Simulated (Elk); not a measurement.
# CrAgS2: spin-resolved bands and density of states

Aim: the bands and densities of states of CrAgS2 in the lowest state of several starts.

Program: Elk 11.2.3 (patched build). Level of theory: PBE with U = 3.50 eV on Cr d; all-electron APW+lo, Dirac cores, scalar-relativistic bands. Results are calculated unless marked as measured.

The database entry behind the starting cell differs from later determinations by our own check (c about 0.3 % short), so it need not match the best structure at ambient conditions.

## (1) Starting point

The structure is trigonal, space group R3m (No. 160). Conventional cell: a = 3.497 Å, b = 3.497 Å, c = 20.481 Å, α = 90.00°, β = 90.00°, γ = 120.00°. Nearest to Cr lie 6 S at 2.39 to 2.45 Å. Ag has 4 S at 2.36 to 2.71 Å nearest. Nearest to S lie 1 Ag at 2.36 Å and 3 Cr at 2.39 Å. Nearest to S lie 3 Cr at 2.45 Å and 3 Ag at 2.71 Å. Farther neighbours and most contacts between anions are not listed.

Coordinates:

```cif
data_structure
_symmetry_space_group_name_H-M 'P 1'
_symmetry_Int_Tables_number 1
_cell_length_a 7.1194
_cell_length_b 7.1194
_cell_length_c 7.1194
_cell_angle_alpha 28.438
_cell_angle_beta 28.438
_cell_angle_gamma 28.438
_cell_volume 72.32
loop_
_atom_site_label
_atom_site_type_symbol
_atom_site_fract_x
_atom_site_fract_y
_atom_site_fract_z
_atom_site_occupancy
Cr1 Cr 0.00000 0.00000 0.00000 1
Ag2 Ag 0.15600 0.15600 0.15600 1
S3 S 0.27130 0.27130 0.27130 1
S4 S 0.73410 0.73410 0.73410 1
```

## (2) The magnetic state

Bands and densities of states are read from a converged potential, so the magnetic state comes first.

This is the lowest of the starts that converged (ferro +).

Moments are seeded by fields in the spheres (the last three columns under atoms), set against the wanted direction and reduced each loop.

The input, elk.in:

```
tasks
  0

xctype
  20

rgkmax
  7.0

nempty
  8

swidth
  0.001837

reducebf
  0.6

epsengy
  1e-05

maxscl
  100

lmaxi
  3

lmaxo
  10

lmaxapw
  10

spinpol
  .true.

sppath
  './'

avec
  3.30456407413 1.90789095769 12.90116025282
  -3.30456407413 1.90789095769 12.90116025282
  0.00000000000 -3.81578191558 12.90116025282

atoms
  3
  'Cr.in'
  1
  0.0000000000 0.0000000000 0.0000000000   0.000000 0.000000 -0.300000
  'Ag.in'
  1
  0.1560000000 0.1560000000 0.1560000000   0.000000 0.000000 0.000000
  'S.in'
  2
  0.2713000000 0.2713000000 0.2713000000   0.000000 0.000000 0.000000
  0.7341000000 0.7341000000 0.7341000000   0.000000 0.000000 0.000000

ngridk
  8 8 8

dft+u
  1 1
  1 2 0.128623 0.000000
```

Started as:

```sh
OMP_NUM_THREADS=16 elk
```

Numbers of over 12 decimals in the logs are rounded to 6 here.

The log of the run:

```text
Warning(init1): few empty states an atom for a second variation :    8.000000000
 they are its basis, with spin, DFT+U, afieldc (12 by default), in Hartree-Fock and RDMFT; 30 and more for pressures
Warning(gndstate): core states of species 3 leak from the muffin-tin :   0.2304130803E-03

--- INFO.OUT ---
┌─────────────────────────┐
│ Elk code version 11.2.3 │
└─────────────────────────┘

All units are atomic (Hartree, Bohr, etc.)

┌─────────────────────────────────────────────────┐
│ Ground-state run starting from atomic densities │
└─────────────────────────────────────────────────┘

Lattice vectors :
   3.304564074       1.907890958       12.90116025
  -3.304564074       1.907890958       12.90116025
   0.000000000      -3.815781916       12.90116025

Species : 1 (Cr)
 parameters loaded from : Cr.in
 name : chromium
 nuclear charge    :   -24.00000000
 electronic charge :    24.00000000
 atomic mass :    94783.09202
 muffin-tin radius :    2.400000000
 number of radial points in muffin-tin :    993
 inner part over the whole radius :   0.9857795597E-02
 number on inner part of muffin-tin    :    699
 approximate nuclear radius :   0.6987106690E-04
 number of mesh points to nuclear radius :    328
 atomic positions (lattice), magnetic fields (Cartesian) :
  1 :   0.00000000  0.00000000  0.00000000    0.00000000  0.00000000 -0.30000000

Species : 2 (Ag)
 parameters loaded from : Ag.in
 name : silver
 nuclear charge    :   -47.00000000
 electronic charge :    47.00000000
 atomic mass :    196631.6998
 muffin-tin radius :    2.390110305
 number of radial points in muffin-tin :   1193
 inner part over the whole radius :   0.9978085472E-02
 number on inner part of muffin-tin    :    848
 approximate nuclear radius :   0.8648227117E-04
 number of mesh points to nuclear radius :    427
 atomic positions (lattice), magnetic fields (Cartesian) :
  1 :   0.15600000  0.15600000  0.15600000    0.00000000  0.00000000  0.00000000

Species : 3 (S)
 parameters loaded from : S.in
 name : sulphur
 nuclear charge    :   -16.00000000
 electronic charge :    16.00000000
 atomic mass :    58450.91931
 muffin-tin radius :    2.022401027
 number of radial points in muffin-tin :    793
 inner part over the whole radius :   0.9951989688E-02
 number on inner part of muffin-tin    :    553
 approximate nuclear radius :   0.6195814986E-04
 number of mesh points to nuclear radius :    252
 atomic positions (lattice), magnetic fields (Cartesian) :
  1 :   0.27130000  0.27130000  0.27130000    0.00000000  0.00000000  0.00000000
  2 :   0.73410000  0.73410000  0.73410000    0.00000000  0.00000000  0.00000000

Total number of atoms per unit cell :    4
Total muffin-tin volume :    184.3967363
 ratio of muffin-tin to unit cell volume :   0.3778378688

Spin treatment :
 spin-polarised
 global magnetic field (Cartesian) :    0.000000000       0.000000000       0.000000000
 collinear magnetisation in z-direction

Number of Bravais lattice symmetries :   12
Number of crystal symmetries         :    6
Crystal has no inversion symmetry
Complex Hermitian eigensolver will be used

k-point grid :      8     8     8
k-point offset :    0.000000000       0.000000000       0.000000000
k-point set is reduced with full crystal symmetry group
Total number of k-points :      120

Muffin-tin radius times maximum |G+k| :    7.000000000
 using average radius
Maximum |G+k| for APW functions       :    3.169244794
Maximum (1/2)|G+k|²                   :    5.022056283
Maximum |G| for potential and density :    12.00000000
Constant for pseudocharge density :    7
 order of it for each species :   14  14  14
 order of it for pair densities of each species (exact exchange by exxq0 0: 18) :   12  11   7
Radial integration step length :    1

G-vector grid sizes :     54    54    54
Number of G-vectors :    14245

Maximum angular momentum used for
 APW functions            :   10
 outer part of muffin-tin :   10
 inner part of muffin-tin :    3

Number of empty states         :     32
Total number of valence states :    110
Total number of core states    :     58

Third-order local-orbitals added for an l without core states : T
Total number of local-orbitals :     51

Exchange-correlation functional :     20     0     0
 Perdew-Burke-Ernzerhof, Phys. Rev. Lett. 77, 3865 (1996)
 gradient requirement :    1
 generalised gradient approximation (GGA)

DFT+U calculation
 fully localised limit (FLL)
 see Phys. Rev. B 52, R5467 (1995)
 species : 1 (Cr), l = 2, U =   0.12862300, J =   0.00000000

Smearing type :    3
 Fermi-Dirac
Smearing width :   0.1837000000E-02
Effective electronic temperature (K) :    580.0787206

Mixing type :    3
 Broyden mixing, J. Phys. A: Math. Gen. 17, L317 (1984)

Kohn-Sham potential initialised from atomic data

┌──────────────────────────────┐
│ Self-consistent loop started │
└──────────────────────────────┘

┌─────────────────┐
│ Loop number : 1 │
└─────────────────┘

Energies :
 Fermi                       :     0.167399
 sum of occupied eigenvalues :     -4250.0065310060
 electron kinetic            :      7418.9168385238
 core electron kinetic       :      7105.7833836389
 Coulomb                     :     -14337.307984906
 Coulomb potential           :     -11356.265725960
 nuclear-nuclear             :     -846.47321686693
 electron-nuclear            :     -15645.218005285
 Hartree                     :      2154.3832372461
 Madelung                    :     -8659.1751219257
 xc potential                :     -312.57241177782
 xc effective B-field        :    -0.89651633702347E-01
 external B-field            :      0.000000
 exchange                    :     -243.95983034221
 correlation                 :     -4.853031
 DFT+U                       :     0.101405
 electron entropic           :    -0.11918292292524E-02
 total energy                :     -7167.1037949029
 (external B-field energy excluded from total)

Density of states at Fermi energy :    109.5593889
 (states/Hartree/unit cell)

Estimated indirect band gap :   0.7197742530E-03
 from k-point 7 to k-point 89
Estimated direct band gap   :   0.3624152219E-02
 at k-point 93

Charges :
 core                        :    58.00000000
 valence                     :    45.00000000
 interstitial                :    7.343508729
 muffin-tins (core leakage)
  species : 1 (Cr)
   atom 1                    :    21.75160011     ( -0.2234877829E-06)
  species : 2 (Ag)
   atom 1                    :    45.18011465     ( -0.3153135211E-06)
  species : 3 (S)
   atom 1                    :    14.40717653     (  0.2282811391E-03)
   atom 2                    :    14.31759999     (  0.2276842028E-03)
 total in muffin-tins        :    95.65649127
 total calculated charge     :    102.9995473
 total charge                :    103.0000000
 error                       :   0.4527316891E-03

Moments :
 interstitial                :   0.2629318313
 muffin-tins
  species : 1 (Cr)
   atom 1                    :    2.038568846
  species : 2 (Ag)
   atom 1                    :   0.2787357168E-01
  species : 3 (S)
   atom 1                    :   0.2450206337E-03
   atom 2                    :   0.1044642004E-01
 total in muffin-tins        :    2.077133858
 total moment                :    2.340065690

[... earlier loops left out ...]

┌──────────────────┐
│ Loop number : 28 │
└──────────────────┘

Energies :
 Fermi                       :     0.228266
 sum of occupied eigenvalues :     -4242.6564340179
 electron kinetic            :      7428.1951533845
 core electron kinetic       :      7104.8520942510
 Coulomb                     :     -14345.258501168
 Coulomb potential           :     -11346.090595079
 nuclear-nuclear             :     -846.47321686693
 electron-nuclear            :     -15671.415069186
 Hartree                     :      2172.6297848855
 Madelung                    :     -8672.2132036283
 xc potential                :     -324.56511268941
 xc effective B-field        :    -0.195879
 external B-field            :      0.000000
 exchange                    :     -244.83515437774
 correlation                 :     -4.854446
 DFT+U                       :     0.182941
 electron entropic           :    -0.93005465637803E-07
 total energy                :     -7166.5700073929
 (external B-field energy excluded from total)

Density of states at Fermi energy :   0.2500016530E-02
 (states/Hartree/unit cell)

Estimated indirect band gap :   0.3319729781E-01
 from k-point 1 to k-point 20
Estimated direct band gap   :   0.5183522305E-01
 at k-point 39

Charges :
 core                        :    58.00000000
 valence                     :    45.00000000
 interstitial                :    6.824909461
 muffin-tins (core leakage)
  species : 1 (Cr)
   atom 1                    :    22.68563580     ( -0.2234885166E-06)
  species : 2 (Ag)
   atom 1                    :    45.43639910     ( -0.3155318176E-06)
  species : 3 (S)
   atom 1                    :    14.04215227     (  0.2304130803E-03)
   atom 2                    :    14.01090337     (  0.2295996152E-03)
 total in muffin-tins        :    96.17509054
 total calculated charge     :    102.9995439
 total charge                :    103.0000000
 error                       :   0.4560718421E-03

Moments :
 interstitial                :   0.1361638887
 muffin-tins
  species : 1 (Cr)
   atom 1                    :    3.057325911
  species : 2 (Ag)
   atom 1                    :  -0.8172069284E-02
  species : 3 (S)
   atom 1                    :  -0.1088782825
   atom 2                    :  -0.7643875630E-01
 total in muffin-tins        :    2.863836803
 total moment                :    3.000000692

┌──────────────────────────────┐
│ Self-consistent loop stopped │
└──────────────────────────────┘

Warning : core states of species 3 leak from the muffin-tin :   0.2304130803E-03

Wrote STATE.OUT
```

Wall time 13 min (16 threads of Arm Neoverse V1, shared host); peak memory 2 GiB.

Spin moment in the muffin-tin sphere by atom:

```tsv
atom	spin moment in the muffin-tin sphere (μB)
Cr1	3.06
Ag2	-0.01
S3	-0.11
S4	-0.08
```

Numbers from this step:

- density of states at the Fermi level: 9.19e-5 states/eV/cell
- moment between the spheres: 0.1362 μB
- magnetization: 3.000 μB
- final state: ferromagnetic

## (3) Bands and density of states

The potential is kept. Point names follow a standard table for this cell's lattice and can differ from other conventions. The density of states is interpolated from the levels on the mesh (so its value at the Fermi level can differ from the smeared one of the ground-state run), and the bands are solved anew along a path of special points.

elk.in, as its differences from that of step 2:

```diff
@@ -1,3 +1,7 @@
 tasks
-  0
+  10
+  20
+  15
+  33
+  73
 
@@ -48,3 +52,3 @@
   1
-  0.0000000000 0.0000000000 0.0000000000   0.000000 0.000000 -0.300000
+  0.0000000000 0.0000000000 0.0000000000   0.000000 0.000000 -0.000300
   'Ag.in'
@@ -63 +67,22 @@
   1 2 0.128623 0.000000
+
+wplot
+  300 60 1
+  -0.35000 0.25000
+
+plot1d
+  7 84
+  0.00000000 0.00000000 0.00000000
+  -0.50000000 -0.50000000 -0.50000000
+  -0.50000000 -0.18124669 -0.81875331
+  -0.18124669 0.18124669 -0.50000000
+  0.00000000 0.00000000 -0.50000000
+  0.00000000 0.00000000 0.00000000
+  0.00000000 0.34062335 -0.34062335
+
+plot3d
+  0 0 0
+  1 0 0
+  0 1 0
+  0 0 1
+  36 36 36
```

Started as:

```sh
OMP_NUM_THREADS=16 elk
```

The log of the run:

```text
┌─────────────────────────────────┐
│ Elk code version 11.2.3 started │
└─────────────────────────────────┘

Info(readinput): the functional depends on the density's gradient
 muffin-tin radial points multiplied by    2.00000
 (not where nrmtscf is given)

┌───────────────────┐
│ Current task : 10 │
└───────────────────┘
Info(checkmt): changed muffin-tin radius of species 2 (Ag) from   2.6000 to   2.3901
Info(checkmt): changed muffin-tin radius of species 3 (S) from   2.2000 to   2.0224

Info(writedos):
 Total density of states written to TDOS.OUT

 Partial density of states written to PDOS_Sss_Aaaaa.OUT
 for all species and atoms

 Spin-quantisation axis :    0.000000000       0.000000000       1.000000000

 Eigenvalues of a random matrix symmetrised with the site
 symmetries in the Yₗₘ basis written to ELMIREP.OUT for all
 species and atoms. Degenerate eigenvalues correspond to
 irreducible representations of each site symmetry group

 Interstitial density of states written to IDOS.OUT

 Fermi energy is at zero in plots

 DOS units are states/Hartree/unit cell

┌───────────────────┐
│ Current task : 20 │
└───────────────────┘

Info(bandstr):
 Band structure plot written to BAND.OUT

 Fermi energy is at zero in plot

 Vertex location lines written to BANDLINES.OUT

┌───────────────────┐
│ Current task : 15 │
└───────────────────┘

Warning(init1): few empty states an atom for a second variation :    8.000000000
 they are its basis, with spin, DFT+U, afieldc (12 by default), in Hartree-Fock and RDMFT; 30 and more for pressures

Info(writelsj):
 muffin-tin L, S and J expectation values written to LSJ.OUT

┌───────────────────┐
│ Current task : 33 │
└───────────────────┘

Info(rhoplot): 3D density plot written to RHO3D.OUT

┌───────────────────┐
│ Current task : 73 │
└───────────────────┘

Info(vecplot):
 3D magnetisation density written to MAG3D.OUT

┌──────────────────┐
│ Elk code stopped │
└──────────────────┘
```

Wall time 75 s (16 threads); peak memory 3.1 GiB.

The electronic bands at the labelled points (eV, zero at the Fermi level; # counts the bands kept):

```tsv
point	up #13	up #14	up #15	up #16	down #9	down #10	down #11	down #12
Γ	-0.44	-0.44	1.71	1.93	-1.70	-0.52	-0.52	1.29
halfway	-0.62	-0.62	2.04	2.04	-2.57	-0.70	-0.69	2.12
T	-0.81	-0.81	2.13	2.13	-2.40	-0.90	-0.90	2.18
0.53 of the way	-1.62	-1.46	0.91	1.48	-2.48	-2.18	-1.69	1.61
H2	-1.77	-1.72	1.00	1.47	-2.87	-1.98	-1.76	2.43
halfway	-1.76	-1.73	0.96	1.47	-2.95	-1.96	-1.79	2.41
H0	-1.77	-1.72	1.00	1.47	-2.87	-1.98	-1.76	2.43
0.55 of the way	-1.98	-1.63	0.93	1.38	-2.69	-2.15	-1.93	2.16
L	-1.94	-1.78	1.22	1.59	-2.70	-2.03	-1.75	1.52
halfway	-1.02	-0.81	0.74	1.68	-2.67	-1.30	-1.07	1.72
Γ	-0.44	-0.44	1.71	1.93	-1.70	-0.52	-0.52	1.29
0.48 of the way	-1.29	-0.78	0.89	1.47	-2.69	-1.70	-1.07	1.94
S0	-1.76	-1.73	0.96	1.47	-2.95	-1.96	-1.79	2.41
```

The density of states has structure finer than the step of the table below, so its rows give means over 0.5 eV, whole bins alone (the curve runs from -9.52 to 6.75 eV). Peaks (eV: height): up -4.52: 6.40, -3.76: 4.37, -3.54: 5.40, -3.32: 4.21; down -4.41: 5.73, -3.81: 3.97, -3.54: 4.32, 3.65: 4.37; Cr1 d up -3.54: 1.72, -2.88: 1.80, -2.56: 2.50, 1.58: 1.52; Cr1 d down 2.50: 2.12, 3.05: 2.62, 3.37: 2.48, 3.65: 3.17; Ag2 d up -4.52: 3.27, -4.08: 1.98, -3.81: 2.77, -3.54: 2.37.

Table of density of states by energy, zero at the Fermi level; means over each step; 7 of 8 lines; values in states/eV/cell:

```tsv
energy (eV)	up	down	Cr1 d up	Cr1 d down	Ag2 d up	Ag2 d down	S3 p up
-7.5	0	0	0	0	0	0	0
-7.0	0.00488	0	6.1e-4	0	2.5e-4	0	7.2e-4
-6.5	0.989	0.0640	0.104	0.00118	0.132	0.00997	0.116
-6.0	1.12	1.82	0.116	0.0314	0.197	0.412	0.147
-5.5	2.09	1.22	0.281	0.0248	0.398	0.318	0.261
-5.0	1.96	2.21	0.250	0.0653	0.724	0.879	0.163
-4.5	4.01	3.97	0.437	0.0746	1.98	2.27	0.286
-4.0	3.10	2.30	0.483	0.0459	1.79	1.40	0.161
-3.5	4.12	2.36	1.19	0.0776	1.85	1.48	0.256
-3.0	2.67	1.91	1.31	0.132	0.569	0.643	0.184
-2.5	2.57	2.05	1.39	0.239	0.340	0.501	0.176
-2.0	2.28	1.91	0.717	0.140	0.449	0.562	0.244
-1.5	1.94	1.75	0.483	0.101	0.378	0.439	0.263
-1.0	1.01	0.421	0.161	0.0149	0.127	0.0652	0.184
-0.5	0.142	0.0163	0.0119	3.8e-4	0.0141	0.00184	0.0319
0.0	0	0	0	0	0	0	0
0.5	0.103	0	0.0566	0	0.00321	0	0.00571
1.0	1.51	0.0293	0.805	0.0116	0.0444	6.8e-4	0.116
1.5	1.84	0.985	0.960	0.412	0.0482	0.0278	0.206
2.0	0.555	1.10	0.266	0.551	0.0167	0.0264	0.0864
2.5	0.116	2.11	0.0104	1.31	0.00595	0.0387	0.00880
3.0	0.599	2.30	0.0458	1.60	0.0305	0.0292	0.0426
3.5	0.973	3.41	0.0845	2.36	0.0450	0.0414	0.0899
4.0	0.457	1.00	0.0264	0.533	0.0148	0.0203	0.0305
4.5	0.444	1.24	0.0175	0.453	0.0107	0.0313	0.0144
5.0	0.467	0.511	0.0177	0.103	0.00955	0.00970	0.0194
5.5	0.378	0.463	0.0104	0.0669	0.00801	0.00772	0.00987
6.0	1.18	0.408	0.0417	0.0333	0.0356	0.00886	0.0315
```

## (4) Summary of results

| Item | Value |
| --- | --- |
| state | ferromagnetic |
| largest moment | 3.06 μB |

What this shows: Right at the Fermi level (the table gives means over its steps) the density of states is 0 states/eV a cell for spin up and 0 for spin down: a gap in both channels. Within the window shown, the centres of the Cr1 d states of the two spins lie 4.4 eV apart, a rough measure of the splitting of the spins, to which the U adds. The state is the lowest of the starts that converged. These are Kohn–Sham levels without spin–orbit coupling.

[Logs and program files are shortened in this print: banners, set-up blocks, solver, clock and traceback lines can be left out without a mark of their own.]

[Logs are printed without paths, hosts, clocks, repeated set-up lines and the standing remarks that a program may print on its own settings, such as how far it seeks lower states.]

[Hosts, paths, dates, database ids (printed as entryN), source tags and the programs' standing remarks are cut or masked in the printed files.]

[Where a cell is said to come from a database of computed structures, the database is the Materials Project.]
